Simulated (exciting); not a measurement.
**Electron–core-hole interaction in the N K spectrum of Y2CN2O2**

How far do the exchange and direct terms reshape the N K edge of Y2CN2O2?

Main program and level: exciting sodium; X-ray absorption, core-level Bethe-Salpeter equation, exchange and statically screened direct term, Tamm-Dancoff, all-electron LAPW+lo LDA.

This is a report of a sequence of runs, with most program output left out.

## Step 1: Starting point

It takes space group P-3m1 (No. 164, trigonal). The conventional cell has a = 3.699 Å, b = 3.699 Å, c = 8.169 Å, α = 90.00°, β = 90.00°, γ = 120.00°. Nearest to Y lie 4 O at 2.22 to 2.29 Å and 3 N at 2.56 Å. O has 4 Y at 2.22 to 2.29 Å nearest. N has 1 C at 1.23 Å and 3 Y at 2.56 Å nearest. C has 2 N at 1.23 Å nearest. Farther neighbours and most contacts between anions are not listed.

Structure file:

```cif
data_structure
_symmetry_space_group_name_H-M 'P 1'
_symmetry_Int_Tables_number 1
_cell_length_a 3.6990
_cell_length_b 3.6990
_cell_length_c 8.1689
_cell_angle_alpha 90.000
_cell_angle_beta 90.000
_cell_angle_gamma 120.000
_cell_volume 96.80
loop_
_atom_site_label
_atom_site_type_symbol
_atom_site_fract_x
_atom_site_fract_y
_atom_site_fract_z
_atom_site_occupancy
Y1 Y 0.66667 0.33333 0.32248 1
Y2 Y 0.33333 0.66667 0.67752 1
O3 O 0.66667 0.33333 0.60334 1
O4 O 0.33333 0.66667 0.39666 1
N5 N 0.00000 0.00000 0.84985 1
N6 N 0.00000 0.00000 0.15015 1
C7 C 0.00000 0.00000 0.00000 1
```

Differences between curves are given as r.m.s. difference over r.m.s. height.

## Step 2: The self-consistent potential

The species files are the program's own, with muffin-tin radii set in the input.

input.xml reads:

```
<input>
  <title>Y2CN2O2</title>
  <structure speciespath="." autormt="false" epslat="1.0e-5">
    <crystal>
      <basevect>6.9900763293 0.0000000000 0.0000000000</basevect>
      <basevect>-3.4950381646 6.0535836756 0.0000000000</basevect>
      <basevect>0.0000000000 0.0000000000 15.4368990958</basevect>
    </crystal>
    <species speciesfile="Y.xml" rmt="1.706">
      <atom coord="0.6666666667 0.3333333333 0.3224803200"/>
      <atom coord="0.3333333333 0.6666666667 0.6775196800"/>
    </species>
    <species speciesfile="O.xml" rmt="1.630">
      <atom coord="0.6666666667 0.3333333333 0.6033406700"/>
      <atom coord="0.3333333333 0.6666666667 0.3966593300"/>
    </species>
    <species speciesfile="N.xml" rmt="1.124">
      <atom coord="0.0000000000 0.0000000000 0.8498500600"/>
      <atom coord="0.0000000000 0.0000000000 0.1501499400"/>
    </species>
    <species speciesfile="C.xml" rmt="1.124">
      <atom coord="0.0000000000 0.0000000000 0.0000000000"/>
    </species>
  </structure>
  <groundstate do="fromscratch" xctype="LDA_PW" ngridk="5 5 2" rgkmax="6.5" gmaxvr="15" nempty="8" swidth="0.001" maxscl="100" epsengy="1e-5"/>
</input>
```

Run with:

```sh
> OMP_NUM_THREADS=1 mpirun -n 4 exciting
```

Elapsed: 11 min, on 4 MPI ranks of Arm Neoverse V1, shared host.

The warnings file holds hints only, no warning.

The mesh shows a gap of 3.72 eV. Core levels (Dirac, from the valence top):

```
atom  level  energy (eV)
   Y  2s1/2      -2299.0
   Y  2p1/2      -2099.6
   Y  2p3/2      -2023.0
   Y  3s1/2       -359.5
   Y  3p1/2       -286.1
   Y  3p3/2       -274.1
   Y  3d3/2       -144.4
   Y  3d5/2       -142.3
   O  1s1/2       -499.8
   N  1s1/2       -371.3
   C  1s1/2       -262.7
```

## Step 3: A richer basis for the empty states

Each species file gets more local orbitals, built from u and its energy derivative at 0.15 Ha and u at 0.9 Ha.

input.xml is that of step 2.

SPECIES.xml, added lines reads:

```
<lo l="L">  <!-- L = 0, 1, 2 -->
  <wf matchingOrder="0" trialEnergy="0.1500" searchE="false"/>
  <wf matchingOrder="1" trialEnergy="0.1500" searchE="false"/>
  <wf matchingOrder="0" trialEnergy="0.9000" searchE="false"/>
</lo>
```

Run with:

```sh
> OMP_NUM_THREADS=1 mpirun -n 4 exciting
```

Run time: 13 min. Hardware: 4 MPI ranks.

Against the first ground state the total energy moves by -3 meV an atom and the gap by 0.00 eV.

## Step 4: Screening, kernels and BSE for N atom 5

The absorber has 1 C at 1.23 Å (terminal, site symmetry 3m).

Edit input.xml of step 3 so:

```diff
@@ -24,3 +24,20 @@
   </structure>
-  <groundstate do="fromscratch" xctype="LDA_PW" ngridk="5 5 2" rgkmax="6.5" gmaxvr="15" nempty="8" swidth="0.001" maxscl="100" epsengy="1e-5"/>
+  <groundstate do="skip" xctype="LDA_PW" ngridk="5 5 2" rgkmax="6.5" gmaxvr="15" nempty="8" swidth="0.001" maxscl="100" epsengy="1e-5"/>
+  <xs xstype="BSE" ngridk="4 4 2" ngridq="4 4 2" vkloff="0.097 0.273 0.493" rgkmax="6.5" nempty="48" gqmax="3" lmaxapwwf="5" lmaxemat="2" broad="0.01654" tevout="true">
+    <energywindow intv="13.340 14.956" points="439"/>
+    <screening screentype="full" nempty="73"/>
+    <BSE xas="true" xasspecies="3" xasatom="1" xasedge="K" bsetype="singlet" nstlxas="1 44"/>
+    <qpointset>
+      <qpoint>0 0 0</qpoint>
+    </qpointset>
+    <plan>
+      <doonly task="xsgeneigvec"/>
+      <doonly task="writepmatxs"/>
+      <doonly task="scrgeneigvec"/>
+      <doonly task="scrwritepmat"/>
+      <doonly task="screen"/>
+      <doonly task="scrcoulint"/>
+      <doonly task="exccoulint"/>
+    </plan>
+  </xs>
 </input>
```

input.xml for the last start (plan only) reads:

```
  <plan>
    <doonly task="bse"/>
  </plan>
```

Run with:

```sh
> OMP_NUM_THREADS=1 mpirun -n 4 exciting
> OMP_NUM_THREADS=4 exciting
```

Elapsed: 24 min, on 4 MPI ranks.

Wall time by task: xsgeneigvec 2.1 min, writepmatxs 9.1 s, scrgeneigvec 2.1 min, scrwritepmat 13 s, screen 3.9 min, scrcoulint 8.3 min, exccoulint 7.2 min, bse 14 s.

The N K spectrum of N atom 5 (energy from the Kohn–Sham onset, core level to the lowest empty state found on the meshes used, 374.99 eV; the ground-state mesh sets it, and the shifted mesh has its lowest transition 0.23 eV above it; Im ε scaled to the maximum of the singlet run; cut below the end of the band set):

```
E (eV)  isotropic  ε ⊥ c  ε ∥ c
  -5.0       0.02   0.03   0.01
  -4.5       0.03   0.04   0.01
  -4.0       0.04   0.05   0.01
  -3.5       0.05   0.07   0.01
  -3.0       0.08   0.11   0.02
  -2.5       0.14   0.20   0.02
  -2.0       0.32   0.47   0.04
  -1.5       0.87   1.27   0.08
  -1.0       0.70   0.98   0.14
  -0.5       0.32   0.42   0.10
   0.0       0.27   0.36   0.09
   0.5       0.31   0.41   0.10
   1.0       0.32   0.41   0.13
   1.5       0.28   0.33   0.18
   2.0       0.27   0.27   0.25
   2.5       0.31   0.25   0.43
   3.0       0.35   0.27   0.52
   3.5       0.38   0.37   0.39
   4.0       0.40   0.39   0.41
   4.5       0.38   0.32   0.50
   5.0       0.29   0.21   0.44
   5.5       0.28   0.16   0.52
   6.0       0.34   0.13   0.76
   6.5       0.28   0.13   0.59
   7.0       0.19   0.14   0.30
   7.5       0.14   0.12   0.18
   8.0       0.12   0.11   0.15
   8.5       0.12   0.12   0.12
   9.0       0.10   0.11   0.09
   9.5       0.08   0.08   0.07
  10.0       0.08   0.09   0.07
  10.5       0.08   0.09   0.06
  11.0       0.08   0.09   0.06
  11.5       0.08   0.10   0.06
  12.0       0.08   0.10   0.05
  12.5       0.09   0.11   0.07
  13.0       0.09   0.09   0.07
  13.5       0.08   0.08   0.07
  14.0       0.08   0.08   0.07
  14.5       0.09   0.10   0.09
  15.0       0.11   0.11   0.11
  15.5       0.11   0.11   0.11
  16.0       0.10   0.11   0.09
  16.5       0.11   0.12   0.09
  17.0       0.11   0.11   0.09
  17.5       0.10   0.11   0.08
  18.0       0.10   0.12   0.08
  18.5       0.11   0.13   0.08
  19.0       0.12   0.14   0.08
  19.5       0.11   0.12   0.08
  20.0       0.11   0.11   0.09
  20.5       0.10   0.09   0.11
```

Maxima (height): -1.3 eV (1.00), 0.7 eV (0.32), 3.9 eV (0.40) and 6.0 eV (0.34).

The Hamiltonian has 2816 rows. The lowest groups of eigenvalues and the brightest ones, on the scale above (the program counts from the shifted mesh's onset, 0.23 eV higher). Core spinors bring spin-forbidden partners, so dark means forbidden by spin or by symmetry, and the shifted mesh splits states that symmetry would keep together:

```
energy (eV)  states within 10 meV  relative strength
     -1.421                     2               dark
     -1.328                     2               1.00
     -1.054                     1               dark
     -1.042                     1              0.040
     -0.294                     2             0.0063
     -0.242                     2             2.1e-4
      2.740                     2              0.023
      4.457                     2              0.022
      6.123                     1              0.089
      6.429                     2              0.024
      6.461                     2              0.025
```

## Step 5: Independent particles

Edit input.xml of step 4 so:

```diff
@@ -28,3 +28,3 @@
     <screening screentype="full" nempty="73"/>
-    <BSE xas="true" xasspecies="3" xasatom="1" xasedge="K" bsetype="singlet" nstlxas="1 44"/>
+    <BSE xas="true" xasspecies="3" xasatom="1" xasedge="K" bsetype="IP" nstlxas="1 44"/>
     <qpointset>
@@ -33,9 +33,3 @@
     <plan>
-      <doonly task="xsgeneigvec"/>
-      <doonly task="writepmatxs"/>
-      <doonly task="scrgeneigvec"/>
-      <doonly task="scrwritepmat"/>
-      <doonly task="screen"/>
-      <doonly task="scrcoulint"/>
-      <doonly task="exccoulint"/>
+      <doonly task="bse"/>
     </plan>
```

Run with:

```sh
> OMP_NUM_THREADS=4 exciting
```

It took 3 s on 4 threads.

Maxima (height): 2.8 eV (0.36), 6.2 eV (0.43), 9.5 eV (0.44), 13.6 eV (0.15) and 17.6 eV (0.15); 1 lower ones aren't listed. The spectrum differs from the singlet run by 79 % r.m.s. Moving the earlier curve by +3.9 eV leaves 44 %. The highest maximum lies at 9.5 eV (0.44), against -1.3 eV (1.00).

## Step 6: Exchange alone

Edit input.xml of step 5 so:

```diff
@@ -28,3 +28,3 @@
     <screening screentype="full" nempty="73"/>
-    <BSE xas="true" xasspecies="3" xasatom="1" xasedge="K" bsetype="IP" nstlxas="1 44"/>
+    <BSE xas="true" xasspecies="3" xasatom="1" xasedge="K" bsetype="RPA" nstlxas="1 44"/>
     <qpointset>
```

Run with:

```sh
> OMP_NUM_THREADS=4 exciting
```

Run time: 15 s. Hardware: 4 threads.

Maxima (height): 2.9 eV (0.35), 6.3 eV (0.44), 9.6 eV (0.45), 13.6 eV (0.16) and 17.6 eV (0.15); 1 lower ones aren't listed. Against the independent-particle run the r.m.s. difference is 5 %.

## Step 7: Broadening

Changed against the first singlet run: half width (eV) from 0.45 to 1.35.

Edit input.xml of step 6 so:

```diff
@@ -25,6 +25,6 @@
   <groundstate do="skip" xctype="LDA_PW" ngridk="5 5 2" rgkmax="6.5" gmaxvr="15" nempty="8" swidth="0.001" maxscl="100" epsengy="1e-5"/>
-  <xs xstype="BSE" ngridk="4 4 2" ngridq="4 4 2" vkloff="0.097 0.273 0.493" rgkmax="6.5" nempty="48" gqmax="3" lmaxapwwf="5" lmaxemat="2" broad="0.01654" tevout="true">
+  <xs xstype="BSE" ngridk="4 4 2" ngridq="4 4 2" vkloff="0.097 0.273 0.493" rgkmax="6.5" nempty="48" gqmax="3" lmaxapwwf="5" lmaxemat="2" broad="0.04961" tevout="true">
     <energywindow intv="13.340 14.956" points="439"/>
     <screening screentype="full" nempty="73"/>
-    <BSE xas="true" xasspecies="3" xasatom="1" xasedge="K" bsetype="RPA" nstlxas="1 44"/>
+    <BSE xas="true" xasspecies="3" xasatom="1" xasedge="K" bsetype="singlet" nstlxas="1 44"/>
     <qpointset>
```

Run with:

```sh
> OMP_NUM_THREADS=4 exciting
```

Wall time 15 s (4 threads).

Against the singlet run the r.m.s. difference is 36 %. The highest maximum lies at -1.2 eV (0.40), against -1.3 eV (1.00). Only the width of each line changes; the area stays. A table step wider than the lines misses their tops.

```
E (eV)  first run  this run
 -11.0       0.00      0.01
 -10.0       0.01      0.01
  -9.0       0.01      0.02
  -8.0       0.01      0.02
  -7.0       0.01      0.03
  -6.0       0.01      0.04
  -5.0       0.02      0.06
  -4.0       0.04      0.09
  -3.0       0.08      0.16
  -2.0       0.32      0.31
  -1.0       0.70      0.40
   0.0       0.27      0.32
   1.0       0.32      0.29
   2.0       0.27      0.29
   3.0       0.35      0.31
   4.0       0.40      0.31
   5.0       0.29      0.28
   6.0       0.34      0.25
   7.0       0.19      0.20
   8.0       0.12      0.15
   9.0       0.10      0.12
  10.0       0.08      0.10
  11.0       0.08      0.10
  12.0       0.08      0.09
  13.0       0.09      0.09
  14.0       0.08      0.09
  15.0       0.11      0.10
  16.0       0.10      0.10
  17.0       0.11      0.10
  18.0       0.10      0.10
  19.0       0.12      0.10
  20.0       0.11      0.10
```

## Step 8: Another input

In this try the input is made faulty on purpose, to show what that does.

Edit input.xml of step 7 so:

```diff
@@ -25,6 +25,6 @@
   <groundstate do="skip" xctype="LDA_PW" ngridk="5 5 2" rgkmax="6.5" gmaxvr="15" nempty="8" swidth="0.001" maxscl="100" epsengy="1e-5"/>
-  <xs xstype="BSE" ngridk="4 4 2" ngridq="4 4 2" vkloff="0.097 0.273 0.493" rgkmax="6.5" nempty="48" gqmax="3" lmaxapwwf="5" lmaxemat="2" broad="0.04961" tevout="true">
+  <xs xstype="BSE" ngridk="4 4 2" ngridq="4 4 2" vkloff="0.097 0.273 0.493" rgkmax="6.5" nempty="5" gqmax="3" lmaxapwwf="5" lmaxemat="2" broad="0.01654" tevout="true">
     <energywindow intv="13.340 14.956" points="439"/>
     <screening screentype="full" nempty="73"/>
-    <BSE xas="true" xasspecies="3" xasatom="1" xasedge="K" bsetype="singlet" nstlxas="1 44"/>
+    <BSE xas="true" xasspecies="3" xasatom="1" xasedge="K" bsetype="singlet" nstlxas="1 1"/>
     <qpointset>
@@ -33,3 +33,5 @@
     <plan>
-      <doonly task="bse"/>
+      <doonly task="writepmatxs"/>
+      <doonly task="scrcoulint"/>
+      <doonly task="exccoulint"/>
     </plan>
```

input.xml for the last start (plan only) reads:

```
  <plan>
    <doonly task="bse"/>
  </plan>
```

Run with:

```sh
> OMP_NUM_THREADS=1 mpirun -n 4 exciting
> OMP_NUM_THREADS=4 exciting
```

The job ended after 86 s (4 MPI ranks).

The input has a fault: far too few conduction bands in the BSE. Against the singlet run the r.m.s. difference is 99 %. The highest maximum lies at 0.0 eV (0.03), against -1.3 eV (1.00). The first bright state moves from -1.33 to -0.70 eV. Transitions to the missing bands are absent and can't mix into the lines that are left.

```
E (eV)  first run  this run
  -5.0       0.02      0.00
  -4.0       0.04      0.00
  -3.0       0.08      0.00
  -2.0       0.32      0.00
  -1.0       0.70      0.01
   0.0       0.27      0.03
   1.0       0.32      0.01
   2.0       0.27      0.00
   3.0       0.35      0.00
   4.0       0.40      0.00
   5.0       0.29      0.00
   6.0       0.34      0.00
   7.0       0.19      0.00
   8.0       0.12      0.00
   9.0       0.10      0.00
  10.0       0.08      0.00
  11.0       0.08      0.00
  12.0       0.08      0.00
  13.0       0.09      0.00
  14.0       0.08      0.00
  15.0       0.11      0.00
  16.0       0.10      0.00
  17.0       0.11      0.00
  18.0       0.10      0.00
  19.0       0.12      0.00
  20.0       0.11      0.00
```

## Step 9: Coarser mesh

Changed against the first singlet run: k mesh from 4×4×2 to 3×3×1.

Edit input.xml of step 8 so:

```diff
@@ -25,6 +25,6 @@
   <groundstate do="skip" xctype="LDA_PW" ngridk="5 5 2" rgkmax="6.5" gmaxvr="15" nempty="8" swidth="0.001" maxscl="100" epsengy="1e-5"/>
-  <xs xstype="BSE" ngridk="4 4 2" ngridq="4 4 2" vkloff="0.097 0.273 0.493" rgkmax="6.5" nempty="5" gqmax="3" lmaxapwwf="5" lmaxemat="2" broad="0.01654" tevout="true">
+  <xs xstype="BSE" ngridk="3 3 1" ngridq="3 3 1" vkloff="0.097 0.273 0.493" rgkmax="6.5" nempty="48" gqmax="3" lmaxapwwf="5" lmaxemat="2" broad="0.01654" tevout="true">
     <energywindow intv="13.340 14.956" points="439"/>
     <screening screentype="full" nempty="73"/>
-    <BSE xas="true" xasspecies="3" xasatom="1" xasedge="K" bsetype="singlet" nstlxas="1 1"/>
+    <BSE xas="true" xasspecies="3" xasatom="1" xasedge="K" bsetype="singlet" nstlxas="1 44"/>
     <qpointset>
@@ -33,3 +33,7 @@
     <plan>
+      <doonly task="xsgeneigvec"/>
       <doonly task="writepmatxs"/>
+      <doonly task="scrgeneigvec"/>
+      <doonly task="scrwritepmat"/>
+      <doonly task="screen"/>
       <doonly task="scrcoulint"/>
```

input.xml for the last start (plan only) reads:

```
  <plan>
    <doonly task="bse"/>
  </plan>
```

The job ended after 5.9 min (4 MPI ranks).

These settings are cheaper. Against the singlet run the r.m.s. difference is 11 %. The highest maximum lies at -1.3 eV (1.05), against -1.3 eV (1.00). The lowest bare transition of this run lies at 0.44 eV, against 0.23. A coarse mesh samples few band energies, and it inflates the long-range part of the attraction.

```
E (eV)  first run  this run
  -5.0       0.02      0.02
  -4.0       0.04      0.04
  -3.0       0.08      0.08
  -2.0       0.32      0.33
  -1.0       0.70      0.76
   0.0       0.27      0.29
   1.0       0.32      0.27
   2.0       0.27      0.33
   3.0       0.35      0.28
   4.0       0.40      0.36
   5.0       0.29      0.27
   6.0       0.34      0.42
   7.0       0.19      0.17
   8.0       0.12      0.14
   9.0       0.10      0.10
  10.0       0.08      0.08
  11.0       0.08      0.09
  12.0       0.08      0.12
  13.0       0.09      0.08
  14.0       0.08      0.07
  15.0       0.11      0.10
  16.0       0.10      0.08
  17.0       0.11      0.08
  18.0       0.10      0.10
  19.0       0.12      0.11
  20.0       0.11      0.13
```

## Step 10: From independent particles to the full kernel

```
  level  curve passes 0.15 (eV)  highest maximum (eV)  its height
     IP                     1.1                   9.5        0.44
    RPA                     1.2                   9.6        0.45
singlet                    -2.4                  -1.3        1.00
```

```
E (eV)    IP   RPA  singlet
  -5.0  0.01  0.01     0.02
  -4.0  0.01  0.01     0.04
  -3.0  0.01  0.01     0.08
  -2.0  0.01  0.01     0.32
  -1.0  0.02  0.02     0.70
   0.0  0.05  0.04     0.27
   1.0  0.14  0.13     0.32
   2.0  0.30  0.27     0.27
   3.0  0.36  0.34     0.35
   4.0  0.25  0.25     0.40
   5.0  0.28  0.27     0.29
   6.0  0.42  0.41     0.34
   7.0  0.30  0.32     0.19
   8.0  0.24  0.24     0.12
   9.0  0.33  0.31     0.10
  10.0  0.34  0.37     0.08
  11.0  0.18  0.19     0.08
  12.0  0.13  0.14     0.08
  13.0  0.13  0.14     0.09
  14.0  0.14  0.14     0.08
  15.0  0.11  0.11     0.11
  16.0  0.14  0.14     0.10
  17.0  0.14  0.14     0.11
  18.0  0.13  0.14     0.10
  19.0  0.13  0.13     0.12
  20.0  0.16  0.17     0.11
```

## Step 11: What came out

| Item | Value |
| --- | --- |
| absorber and edge | N K, atom 5 |
| surroundings | 1 C at 1.23 Å (terminal, site symmetry 3m) |
| first bright state | -1.33 eV from the Kohn–Sham onset, on this mesh |
| highest maximum | -1.3 eV |
| cost of the BSE run | 24 min on 4 MPI ranks of Arm Neoverse V1, shared host; the last task ran on as many threads |

**Reading.** Is a core exciton bound? Yes on this mesh: the first bright state (over 5 % of the brightest) lies at -1.33 eV from the Kohn–Sham onset and at -1.56 eV from the lowest bare transition of its own mesh; weaker or dark states reach down to -1.42 eV. Changing the half width (eV) from 0.45 to 1.35 alters the spectrum by 36 % r.m.s. Exchange alone changes the independent-particle spectrum by 5 % r.m.s. Binding energies aren't converged on 32 k points, and fine structure above the first lines is partly noise of the mesh. The kernel cutoff is low for a compact core orbital, so the effect of exchange is a lower bound. The zero comes from the unshifted 5×5×2 ground-state mesh; it is exact only where the band minimum lies on that mesh. The Kohn–Sham onset, 375 eV, is no photon energy: the scale needs a rigid shift. Bands and screening come from semilocal DFT, whose small gap overscreens. Vibrations and energy-dependent lifetimes are left out. The structure is a Materials Project entry, computed there, and may be a hypothetical form.

[Logs are printed without paths, hosts, clocks, repeated set-up lines and the standing remarks that a program may print on its own settings, such as how far it seeks lower states.]

[Hosts, paths, dates, database ids (printed as entryN), source tags and the programs' standing remarks are cut or masked in the printed files.]
